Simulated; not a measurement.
### Polarisability and absorbance of two-dimensional FeH2S2 (model structure)

The cell holds 5 atoms: 1 Fe, 2 S and 2 H. Cell: a = 3.875 Å, b = 3.875 Å, c = 20.100 Å, α = 90.0°, β = 90.0°, γ = 63.7°. All O replaced by S in a single layer of FeH2O2. Vacuum lies along c.

```xyz
5
Lattice="3.8731 -0.1319 0.0000 1.8329 3.4146 0.0000 0.0000 0.0000 20.1000" Properties=species:S:1:pos:R:3
Fe    1.9253    0.9504   10.0500
S    -0.0169   -0.1665   11.2657
S     3.8671    2.0679    8.8343
H     2.0180    3.3651   12.5981
H     3.6643    1.9522    7.5019
```

| Property | Result |
| --- | --- |
| method | DFT, PBE+U, plane-wave PAW, default files, scalar-relativistic, independent-particle optical response without local fields (and 2 further levels or steps) |
| program | unnamed code |
| settings of one run | response mesh 12×12×1, line width 0.1 eV, cutoff 420 eV, Gaussian occupations, smearing width 0.02 eV, geometry relaxed, collinear spin, starting moments 3 0 0 0 0 μB |
| cost | 3 runs, 6.7 min in all on 4 threads of Intel Xeon Platinum 8375C at 2.90GHz (Ice Lake), shared host (the runs of this entry) |
| notes | The run is spin-polarised, with a total moment of 4.00 μB a cell (absolute 4.02). Values taken over the cell’s volume include its vacuum. The program’s warnings: optics gap not shown off mesh. Excitons and phonon-assisted transitions are missing, and so are local fields. The magnetic state comes from one start and need not be the lowest. |
| gap on the path | 2.46 eV |
| static polarisability along x | 1.82 Å |
| onset (0.5 % absorbance, or the direct gap if higher) | 3.33 eV |
| strongest absorbance peak | 6.89 eV |
| peak absorbance | 12.7 % |

At this level (PBE+U, independent particles) the FeH2S2 sheet has a static in-plane polarisability of 1.82 Å and absorbs 0.0 % of green light at normal incidence (E ∥ x). In the base run the highest peak of the absorbance is 12.7 % of normally incident light, at 6.89 eV (E ∥ x, up to 20 eV).

[Logs are printed without paths, hosts, clocks, repeated set-up lines and the standing remarks that a program may print on its own settings, such as how far it seeks lower states.]

[Hosts, paths, dates, database ids (printed as entryN), source tags and the programs' standing remarks are cut or masked in the printed files.]
